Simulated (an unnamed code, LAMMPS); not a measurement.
# Relaxing amorphous ZrO2 (84 atoms)

How does amorphous ZrO2 (84 atoms) relax, and what do bonds, charges and levels look like afterwards?

Calculated with the unnamed code; Kohn-Sham DFT, PBE, PAW (set soft_2), plane waves.

## Step 1: Set-up

The cell holds 84 atoms: 28 Zr and 56 O. Its edges and angles: a = 10.328 Å, b = 10.328 Å, c = 10.328 Å, α = 90.0°, β = 90.0°, γ = 90.0°. 84 atoms (28 Zr, 56 O) placed at random at 5.2 g/cm³, melted at 5000 K for 10 ps at fixed volume with the Morse and Coulomb pair potential with partial charges (Pedone, Malavasi, Menziani, Cormack and Segre, J. Phys. Chem. B 110, 11780 (2006)). Quenched from 5000 K to 300 K at 50 K/ps and fixed volume, held 5 ps, then minimised at fixed cell.

Before any run, some limits are plain. The quench rate of 50 K/ps is orders of magnitude faster than experiment, which tends to freeze in extra defects. The starting topology of bonds comes from the classical model. Only the Γ point is sampled in the main run, in a cell whose shortest periodic width is 10 Å.

## Step 2: How the cell was made

A classical potential supplies the starting structure, since it reaches far longer times than DFT.

This step: classical MD, Morse and Coulomb pair potential with partial charges (Pedone, Malavasi, Menziani, Cormack and Segre, J. Phys. Chem. B 110, 11780 (2006)) (LAMMPS 22 Jul 2025 - Update 4).

Contents of in.lmp:

```
# melt-quench of Zr28O56
units metal
atom_style charge
boundary p p p
region box block 0 10.3283 0 10.3283 0 10.3283
create_box 2 box
mass 1 91.2240   # Zr
mass 2 15.9990   # O
create_atoms 1 random 28 40749 NULL overlap 1.5 maxtry 2000
create_atoms 2 random 56 40756 NULL overlap 1.5 maxtry 2000
pair_style hybrid/overlay pedone 5.5 coul/long 8.0
pair_coeff * * coul/long
pair_coeff 1 2 pedone 0.206237 2.479675 2.436997 1   # Zr-O
pair_coeff 2 2 pedone 0.042395 1.379316 3.618701 22   # O-O
set type 1 charge 2.4
set type 2 charge -1.2
kspace_style pppm 1.0e-4
neigh_modify delay 0 every 1 check yes
thermo_style custom step time temp pe press density
thermo_modify norm yes
timestep 0.002
thermo 100
min_style cg
minimize 1e-4 1e-4 200 2000
reset_timestep 0
velocity all create 5000 40750 mom yes dist gaussian
fix lim all nve/limit 0.05
fix lan all langevin 5000 5000 0.2 40751 zero yes
thermo 500
run 1000 post no
unfix lim
unfix lan
thermo 833
fix md all nvt temp 5000 5000 0.2
run 5000 post no
unfix md
thermo 4700
fix md all nvt temp 5000 300 0.2
run 47000 post no
unfix md
thermo 1250
fix md all nvt temp 300 300 0.2
run 2500 post no
unfix md
thermo 100
min_style cg
minimize 0 1e-3 2000 20000
write_dump all custom glass.dump id type xs ys zs modify sort id
```

The run is started by

```sh
lmp -in in.lmp -log none -nocite
```

Numbers of over 12 decimals in the logs are rounded to 6 here.

Output:

```text
LAMMPS (22 Jul 2025 - Update 4)
Created orthogonal box = (0 0 0) to (10.3283 10.3283 10.3283)
Created 28 atoms
Created 56 atoms
PPPM initialization ...
  G vector (1/distance) = 0.38733958
  grid = 12 12 12
  estimated relative force accuracy = 5.374322e-05
   Step          Time           Temp          PotEng         Press         Density
         0   0              0             -0.87541531     1443067.4      5.2000655
        65   0.13           0             -15.013062      13335.073      5.2000655
Minimization stats:
  Stopping criterion = energy tolerance
[... 36 lines left out ...]
     55000   110            292.16607     -15.198841     -27185.331      5.2000655
     55500   111            298.95794     -15.193918     -20236.162      5.2000655
   Step          Time           Temp          PotEng         Press         Density
     55500   111            298.95794     -15.193918     -20236.162      5.2000655
     55521   111.042        298.95794     -15.231876     -30757.862      5.2000655
Minimization stats:
  Stopping criterion = linesearch alpha is zero
  Energy initial, next-to-last, final =
     -15.1939179590689  -15.2318764156862  -15.2318764156862
  Force two-norm initial, final = 11.933932 0.090411457
  Iterations, force evaluations = 21 67
```

## Step 3: Single point at the start

The forces at the start show how far the geometry lies from a minimum of this functional.

Contents of input.yaml:

```yaml
crystal:
  lattice:
    - [10.3283, 0.0, 0.0]
    - [0.0, 10.3283, 0.0]
    - [0.0, 0.0, 10.3283]
  atoms:
    - { symbol: Zr, position: [0.4473, 0.41325, 0.6386] }
    - { symbol: Zr, position: [0.70486, 0.19956, 0.72755] }
    - { symbol: Zr, position: [0.75506, 0.54268, 0.57133] }
    - { symbol: Zr, position: [0.26496, 0.80762, 0.02904] }
    - { symbol: Zr, position: [0.58434, 0.38433, 0.9603] }
    - { symbol: Zr, position: [0.11361, 0.50086, 0.54954] }
    - { symbol: Zr, position: [0.98498, 0.03211, 0.91026] }
    - { symbol: Zr, position: [0.29549, 0.20212, 0.44912] }
    - { symbol: Zr, position: [0.22847, 0.50195, 0.90988] }
    - { symbol: Zr, position: [0.20836, 0.18292, 0.08724] }
    - { symbol: Zr, position: [0.54294, 0.67778, 0.83548] }
    - { symbol: Zr, position: [0.94662, 0.38971, 0.84009] }
    - { symbol: Zr, position: [0.68869, 0.57328, 0.18894] }
    - { symbol: Zr, position: [0.31751, 0.12238, 0.81316] }
    - { symbol: Zr, position: [0.89836, 0.76231, 0.74327] }
    - { symbol: Zr, position: [0.3465, 0.48977, 0.25239] }
    - { symbol: Zr, position: [0.51159, 0.17336, 0.17987] }
    - { symbol: Zr, position: [0.03807, 0.48677, 0.19397] }
    - { symbol: Zr, position: [0.80502, 0.3094, 0.40827] }
    - { symbol: Zr, position: [0.80549, 0.92926, 0.48482] }
    - { symbol: Zr, position: [0.03018, 0.13055, 0.58884] }
    - { symbol: Zr, position: [0.8218, 0.20986, 0.1184] }
    - { symbol: Zr, position: [0.26108, 0.75781, 0.65087] }
    - { symbol: Zr, position: [0.90188, 0.81902, 0.14402] }
    - { symbol: Zr, position: [0.52068, 0.82957, 0.26032] }
    - { symbol: Zr, position: [0.15195, 0.90638, 0.31835] }
    - { symbol: Zr, position: [0.50149, 0.95476, 0.59914] }
    - { symbol: Zr, position: [0.62283, 0.97408, 0.94964] }
    - { symbol: O, position: [0.85574, 0.00949, 0.0861] }
    - { symbol: O, position: [0.10086, 0.79138, 0.15221] }
    - { symbol: O, position: [0.46439, 0.82044, 0.96398] }
    - { symbol: O, position: [0.70439, 0.77583, 0.18187] }
    - { symbol: O, position: [0.62187, 0.58292, 0.99491] }
    - { symbol: O, position: [0.10989, 0.11473, 0.77034] }
    - { symbol: O, position: [0.75569, 0.34805, 0.86067] }
    - { symbol: O, position: [0.30491, 0.95778, 0.68446] }
    - { symbol: O, position: [0.25635, 0.79858, 0.45502] }
    - { symbol: O, position: [0.12692, 0.29793, 0.50838] }
    - { symbol: O, position: [0.39227, 0.12687, 0.01163] }
    - { symbol: O, position: [0.68387, 0.33608, 0.57088] }
    - { symbol: O, position: [0.46347, 0.77465, 0.67814] }
    - { symbol: O, position: [0.79625, 0.74036, 0.56867] }
    - { symbol: O, position: [0.64053, 0.18404, 0.01947] }
    - { symbol: O, position: [0.23734, 0.70697, 0.85163] }
    - { symbol: O, position: [0.24602, 0.29541, 0.91763] }
    - { symbol: O, position: [0.93951, 0.87265, 0.34172] }
    - { symbol: O, position: [0.33181, 0.87437, 0.21032] }
    - { symbol: O, position: [0.28295, 0.60197, 0.08489] }
    - { symbol: O, position: [0.44947, 0.07768, 0.45381] }
    - { symbol: O, position: [0.95449, 0.83144, 0.9257] }
    - { symbol: O, position: [0.09652, 0.0609, 0.19594] }
    - { symbol: O, position: [0.51657, 0.03925, 0.7897] }
    - { symbol: O, position: [0.4981, 0.62839, 0.25804] }
    - { symbol: O, position: [0.19882, 0.37189, 0.1625] }
    - { symbol: O, position: [0.53231, 0.29488, 0.78413] }
    - { symbol: O, position: [0.32802, 0.17915, 0.25388] }
    - { symbol: O, position: [0.60881, 0.87005, 0.43391] }
    - { symbol: O, position: [0.68442, 0.04224, 0.60356] }
    - { symbol: O, position: [0.7895, 0.06195, 0.85264] }
    - { symbol: O, position: [0.18581, 0.99258, 0.96609] }
    - { symbol: O, position: [0.39505, 0.38402, 0.42831] }
    - { symbol: O, position: [0.59007, 0.55252, 0.67799] }
    - { symbol: O, position: [0.15999, 0.05095, 0.45987] }
    - { symbol: O, position: [0.89093, 0.61815, 0.18697] }
    - { symbol: O, position: [0.06797, 0.6925, 0.6349] }
    - { symbol: O, position: [0.30199, 0.55524, 0.6122] }
    - { symbol: O, position: [0.97717, 0.22478, 0.98435] }
    - { symbol: O, position: [0.90465, 0.25028, 0.6923] }
    - { symbol: O, position: [0.11302, 0.44876, 0.74788] }
    - { symbol: O, position: [0.74003, 0.39746, 0.10782] }
    - { symbol: O, position: [0.33926, 0.2385, 0.64396] }
    - { symbol: O, position: [0.42382, 0.50564, 0.86007] }
    - { symbol: O, position: [0.94182, 0.94472, 0.64834] }
    - { symbol: O, position: [0.68768, 0.20678, 0.27761] }
    - { symbol: O, position: [0.70186, 0.80689, 0.83652] }
    - { symbol: O, position: [0.47743, 0.37417, 0.13635] }
    - { symbol: O, position: [0.93274, 0.32333, 0.25029] }
    - { symbol: O, position: [0.87871, 0.12521, 0.4554] }
    - { symbol: O, position: [0.92192, 0.45905, 0.49923] }
    - { symbol: O, position: [0.8616, 0.56137, 0.74994] }
    - { symbol: O, position: [0.03913, 0.49303, 0.99009] }
    - { symbol: O, position: [0.71189, 0.49723, 0.37463] }
    - { symbol: O, position: [0.57117, 0.98571, 0.14903] }
    - { symbol: O, position: [0.16129, 0.53376, 0.34976] }
kpoints:
  mp_grid: { grid: [1, 1, 1] }
hamiltonian:
  xc: pbe
scf:
  occupations: { method: fermi_dirac, width: 0.025 }
output:
  forces: true
```

The run is started by

```sh
dft run input.yaml --threads 4 --pin off --max-ram 8192MiB --backend cpu --events-out ev --progress --plain --runs-dir out
```

Output:

```text
Engine: dft, aarch64-unknown-linux-gnu
Pseudopotentials: kind: paw
Pseudopotential: Zr, paw, valence charge 12, recommended cutoff 420 eV (normal), Zr.paw
Pseudopotential: O, paw, valence charge 6, recommended cutoff 420 eV (normal), O.paw
[... 5 lines on functional and potentials left out ...]
Crystal: 84 atoms, lattice volume = 1101.759 Å³
Basis set: ecut = 420 eV, 21559 PW (Γ), exchange–correlation on 144×144×144 points (8 copies of the dense FFT grid, shifted against one another)
Bands: 420, of which v1, the nominal top of the filled ones, is band 336 counted from 1 (335 counted from 0)
Symmetry: 1 space group operations
Space group: P1 (ITA 1), of the structure as read, at distance tolerance 1.0e-4 Å
k-points: 1
[... 5 lines on functional and potentials left out ...]
Initial density: superposition of atomic densities (neutral atoms: chi_scale 0, normalization atom), corrected by the library's trained network
Initial wavefunctions: pseudopotential atomic-orbital guess
Functional: x = pbe(κ = 0.804, μ = 0.219515), c = pbe(β = 0.066725)
SCF iter   1: F=—  HF=-149056.007384 eV  |F-HF|=—  |Δ(HF+E_count)|=         —  Δρ=4.35e-3  dr2=1.82e-1  ethr=1.77e-3  ⟨swp⟩=5.0  Hψ=1531  notcnv=0  defer=48
preconditioner: auto → Resta (q_TF=auto, 2.512 Å⁻¹)  ε∞=4.0  [insulator: Δε(μ)=2.849 eV  Ē_g=16.096 eV  σ=0.025 eV  W_gap=1.00  n_scr=304 (ndim 8)  ℏωp=27.8 eV  f_vac=0.052  D(μ)=0.00/eV (n_scr^D=0)  ε∞_Penn≈4.0]
SCF iter   2: F=—  HF=-149055.981862 eV  |F-HF|=—  |Δ(HF+E_count)|=   2.55e-2  Δρ=2.27e-3  dr2=3.12e-2  ethr=2.72e-5  ⟨swp⟩=2.0  Hψ=816  notcnv=0  defer=80
SCF iter   3: F=—  HF=-149055.982890 eV  |F-HF|=—  |Δ(HF+E_count)|=   1.03e-3  Δρ=1.03e-3  dr2=8.50e-3  ethr=4.65e-6  ⟨swp⟩=2.0  Hψ=520  notcnv=0  defer=49
automatic band count: iteration 3 solves 389 bands in place of 420: the levels show a gap, and the empty bands left out lie too high to hold charge; the band table lists the bands solved (type scf.n_extra_bands for more)
SCF iter   4: F=—  HF=-149055.984476 eV  |F-HF|=—  |Δ(HF+E_count)|=   1.59e-3  Δρ=2.49e-4  dr2=6.25e-4  ethr=1.26e-6  ⟨swp⟩=2.0  Hψ=511  notcnv=0  defer=49
SCF iter   5: F=—  HF=-149055.984739 eV  |F-HF|=—  |Δ(HF+E_count)|=   2.63e-4  Δρ=1.78e-4  dr2=3.21e-4  ethr=9.30e-8  ⟨swp⟩=2.0  Hψ=564  notcnv=0  defer=49
SCF iter   6: F=—  HF=-149055.984695 eV  |F-HF|=—  |Δ(HF+E_count)|=   4.48e-5  Δρ=5.20e-5  dr2=2.51e-5  ethr=4.77e-8  ⟨swp⟩=2.0  Hψ=529  notcnv=0  defer=49
SCF iter   7: F=—  HF=-149055.987051 eV  |F-HF|=—  |Δ(HF+E_count)|=   2.36e-3  Δρ=2.46e-5  dr2=6.37e-6  ethr=3.74e-9  ⟨swp⟩=2.0  Hψ=720  notcnv=0  defer=49
SCF iter   8: F=—  HF=-149055.987052 eV  |F-HF|=—  |Δ(HF+E_count)|=   6.84e-7  Δρ=9.41e-6  dr2=8.70e-7  ethr=9.47e-10  ⟨swp⟩=2.0  Hψ=512  notcnv=0  defer=49
SCF iter   9: F=-149055.987053 eV  HF=-149055.987053 eV  |F-HF|=7.98e-8  |Δ(HF+E_count)|=   6.68e-7  Δρ=2.73e-6  dr2=9.93e-8  ethr=1.49e-11  ⟨swp⟩=3.0  Hψ=1240  notcnv=0
SCF 1 converged in 9 iterations: F = -149055.987053 eV  dr2 = 9.93e-8
  greatest PAW one-centre occupation: 0.995 electrons in one spin orbital (limit 2), on the Zr atom at site 24 (counted from 0), in its partial waves of l = 0
SCF converged after 9 iterations
Free energy (F): -149055.987053 eV
Harris-Foulkes:  -149055.987053 eV  (|F-HF|=7.98e-8)
Internal energy: -149055.987053 eV  (E = F + TS)
E sigma→0 (E₀):  -149055.987053 eV
Fermi energy:    10.734486 eV
--- Per-component energies (eV) ---
  E_band       = -3658.953289
  E_kinetic    = 19149.180764
  E_local      = -41522.660066  (includes V_loc(G=0)·N_el)
  E_nonlocal   = 4801.165333
  E_hartree    = 14384.928869
  E_xc         = -8696.163884
  E_vxc        = -10664.683461  (∫ρ·V_xc dr)
  E_paw        = -91521.539484  (= ΣΔE_a)
  E_vpaw       = -4191.948067  (= ΣTr[D̂ρ^β])
  E_aug_tail   = 0.138489  (compensation charges beyond the density's cutoff)
  E_ewald      = -45651.037074
  E_smearing   = -0.000000  (= −TS)
  E_closure    = 0.000000  (closes the sum)
  Σ components = -149055.987053   (vs F -149055.987053, Δ=0.00e0)
--- Forces (eV/Å), atoms counted from 1 ---
  atom   1  Zr    -0.16749063     0.17859725    -0.25481585
  atom   2  Zr     0.09151017    -0.00312833     0.20133973
  atom   3  Zr    -0.02690917     1.11944295     0.17875488
  atom   4  Zr    -0.04324661     0.02402954    -0.58844281
  atom   5  Zr    -0.03965129     0.68776971    -0.27906154
  atom   6  Zr    -0.24755206    -0.17287583     0.06738794
  atom   7  Zr     0.00681343     0.03024443    -0.83276723
  atom   8  Zr     0.69955860    -0.55809209    -0.23449127
  atom   9  Zr     0.49908092    -0.31052883     0.19473117
  atom  10  Zr     0.15179790    -0.60567021     1.40936765
  atom  11  Zr    -0.01912682     1.20575904     0.50774754
  atom  12  Zr    -0.23691403     0.06421403    -0.14981739
  atom  13  Zr     0.36309437    -0.89239356    -0.03458263
  atom  14  Zr    -0.21261016    -0.18777883    -0.15044804
[...]
atom  83  O      0.08333656    -0.29399837     0.00088896
  atom  84  O      0.02109336     0.16253745    -0.58778940
  max |Σ_I F_I| component: 1.83e-4 eV/Å
```

The job ended after 14 s (4 threads of Arm Neoverse V1, shared host; peak memory 1.5 GiB).

In the SCF lines HF is the Harris–Foulkes energy and dr2 the Hartree energy of the density residual, in eV; the loop may stop once dr2 is under the threshold and the program's other checks hold. Hψ counts applications of the Hamiltonian.

Numbers from this run:

```
free energy            : -149055.9871 eV
free energy per atom   : -1774.4760 eV/atom
SCF cycles             : 9
r.m.s. force component : 0.3604 eV/Å
longest force          : 1.58 eV/Å
Fermi energy           : 10.73 eV
```

The r.m.s. force component of 0.36 eV/Å sets the starting point.

Neighbours are counted within 2.82 Å (O-Zr).

Length of the force by element and coordination:

```csv
element,coordination,atoms,mean length of the force (eV/Å),spread,least,most
O,all,56,0.435,0.207,0.0686,1.05
O,2,3,0.610,0.119,0.453,0.741
O,3,46,0.415,0.189,0.0686,0.845
O,4,7,0.490,0.287,0.164,1.05
Zr,all,28,0.76,0.356,0.221,1.58
Zr,5,2,0.761,0.0373,0.723,0.798
Zr,6,20,0.773,0.329,0.288,1.58
Zr,7,6,0.716,0.479,0.221,1.54
```

[end of part 1 of 4]

[Logs are printed without paths, hosts, clocks, repeated set-up lines and the standing remarks that a program may print on its own settings, such as how far it seeks lower states.]

[Hosts, paths, dates, database ids (printed as entryN), source tags and the programs' standing remarks are cut or masked in the printed files.]
